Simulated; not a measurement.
# InAs (F-43m): free strain along [010] against strain, fitted and tested on a withheld row

The database entry behind the starting cell differs from later determinations by our own check (about 0.4 % short), so it need not match the best structure at ambient conditions.

System: InAs (F-43m), 1 As and 1 In in the cell. From the study “InAs (F-43m) under uniaxial strain along [001]”.

Method: DFT r2SCAN, scalar-relativistic, plane waves, PAW; PAW set soft_1. Settings shared by all rows: cutoff 500 eV, Gaussian occupations, smearing width 0.01 eV. The PAW files were made for PBE; the program adapts parts of them to the functional of the run, but their partial waves stay those of PBE, an approximation that was not tested in this session. Only the zone centre was solved, so an instability at another wavevector cannot show here. The k mesh is shifted off Γ, so the gap on the mesh misses a band edge that lies there. The shift also lowers the symmetry that the program can use, which splits degenerate modes slightly; labels are left out.

Stress is positive in compression; energies are extrapolated to zero smearing, and E0 is that at rest; the edges not held and the atoms are relaxed in each cell; all runs use 12×12×12 k points and Gaussian smearing of 0.01 eV.

The table, with one value held back:

```
strain (%)  free strain along [010] (%)
        -4                        1.481
        -3                        1.100
        -2                        0.726
        -1                        0.360
         0                        0.000
         1                       -0.344
         2                            ?
         3                       -1.012
         4                       -1.332
```

Q: What free strain along [010] should the row at strain = 2 % hold? Fit a suitable law to the other rows.

**Law.** A free edge answers a strain in proportion at first, so a cubic holds the ratio and its change. In symbols, y = c0 + c1 x + c2 x² + c3 x³, both in %, with free strain along [010] in %.

**Fit.** Least squares on 8 rows gives c0 = 0.0026427, c1 = -0.35252, c2 = 0.0045226 and c3 = 5.5706e-5.

```
strain (%)  computed      fit  computed − fit
        -4     1.481   1.4815         -0.0005
        -3     1.100   1.0994          0.0006
        -2     0.726   0.7253          0.0007
        -1     0.360   0.3596          0.0004
         0     0.000   0.0026         -0.0026
         1    -0.344  -0.3453          0.0013
         3    -1.012  -1.0127          0.0007
         4    -1.332  -1.3315         -0.0005
```

At zero strain the ratio is −c1 = 0.353, the Poisson ratio for this pair of directions.

**Prediction.** At strain = 2 % the law predicts -0.6839 %. The computed value is -0.683 %, 0.0009 above the prediction (0.1 % of it). The row lies between fitted rows, so this is an interpolation. The miss is smaller than the rms residual of the fit, 0.0012.

Wall times in the study that this comes from, which may hold more runs than are used here (r2SCAN, InAs, 2 atoms, cutoff 500 eV), all on 4 threads of AMD EPYC 9B45 (Zen 5), shared host:

| run | k-mesh | runs | wall time |
| --- | --- | --- | --- |
| cell relaxation | 10×10×10 | 1 | 5.8 s |
| cell relaxation | 12×12×12 | 9 | 7.5 to 38 s each |
| DFPT phonons | 12×12×12 | 9 | 43 s to 2.2 min each |

[Logs are printed without paths, hosts, clocks, repeated set-up lines and the standing remarks that a program may print on its own settings, such as how far it seeks lower states.]

[Hosts, paths, dates, database ids (printed as entryN), source tags and the programs' standing remarks are cut or masked in the printed files.]
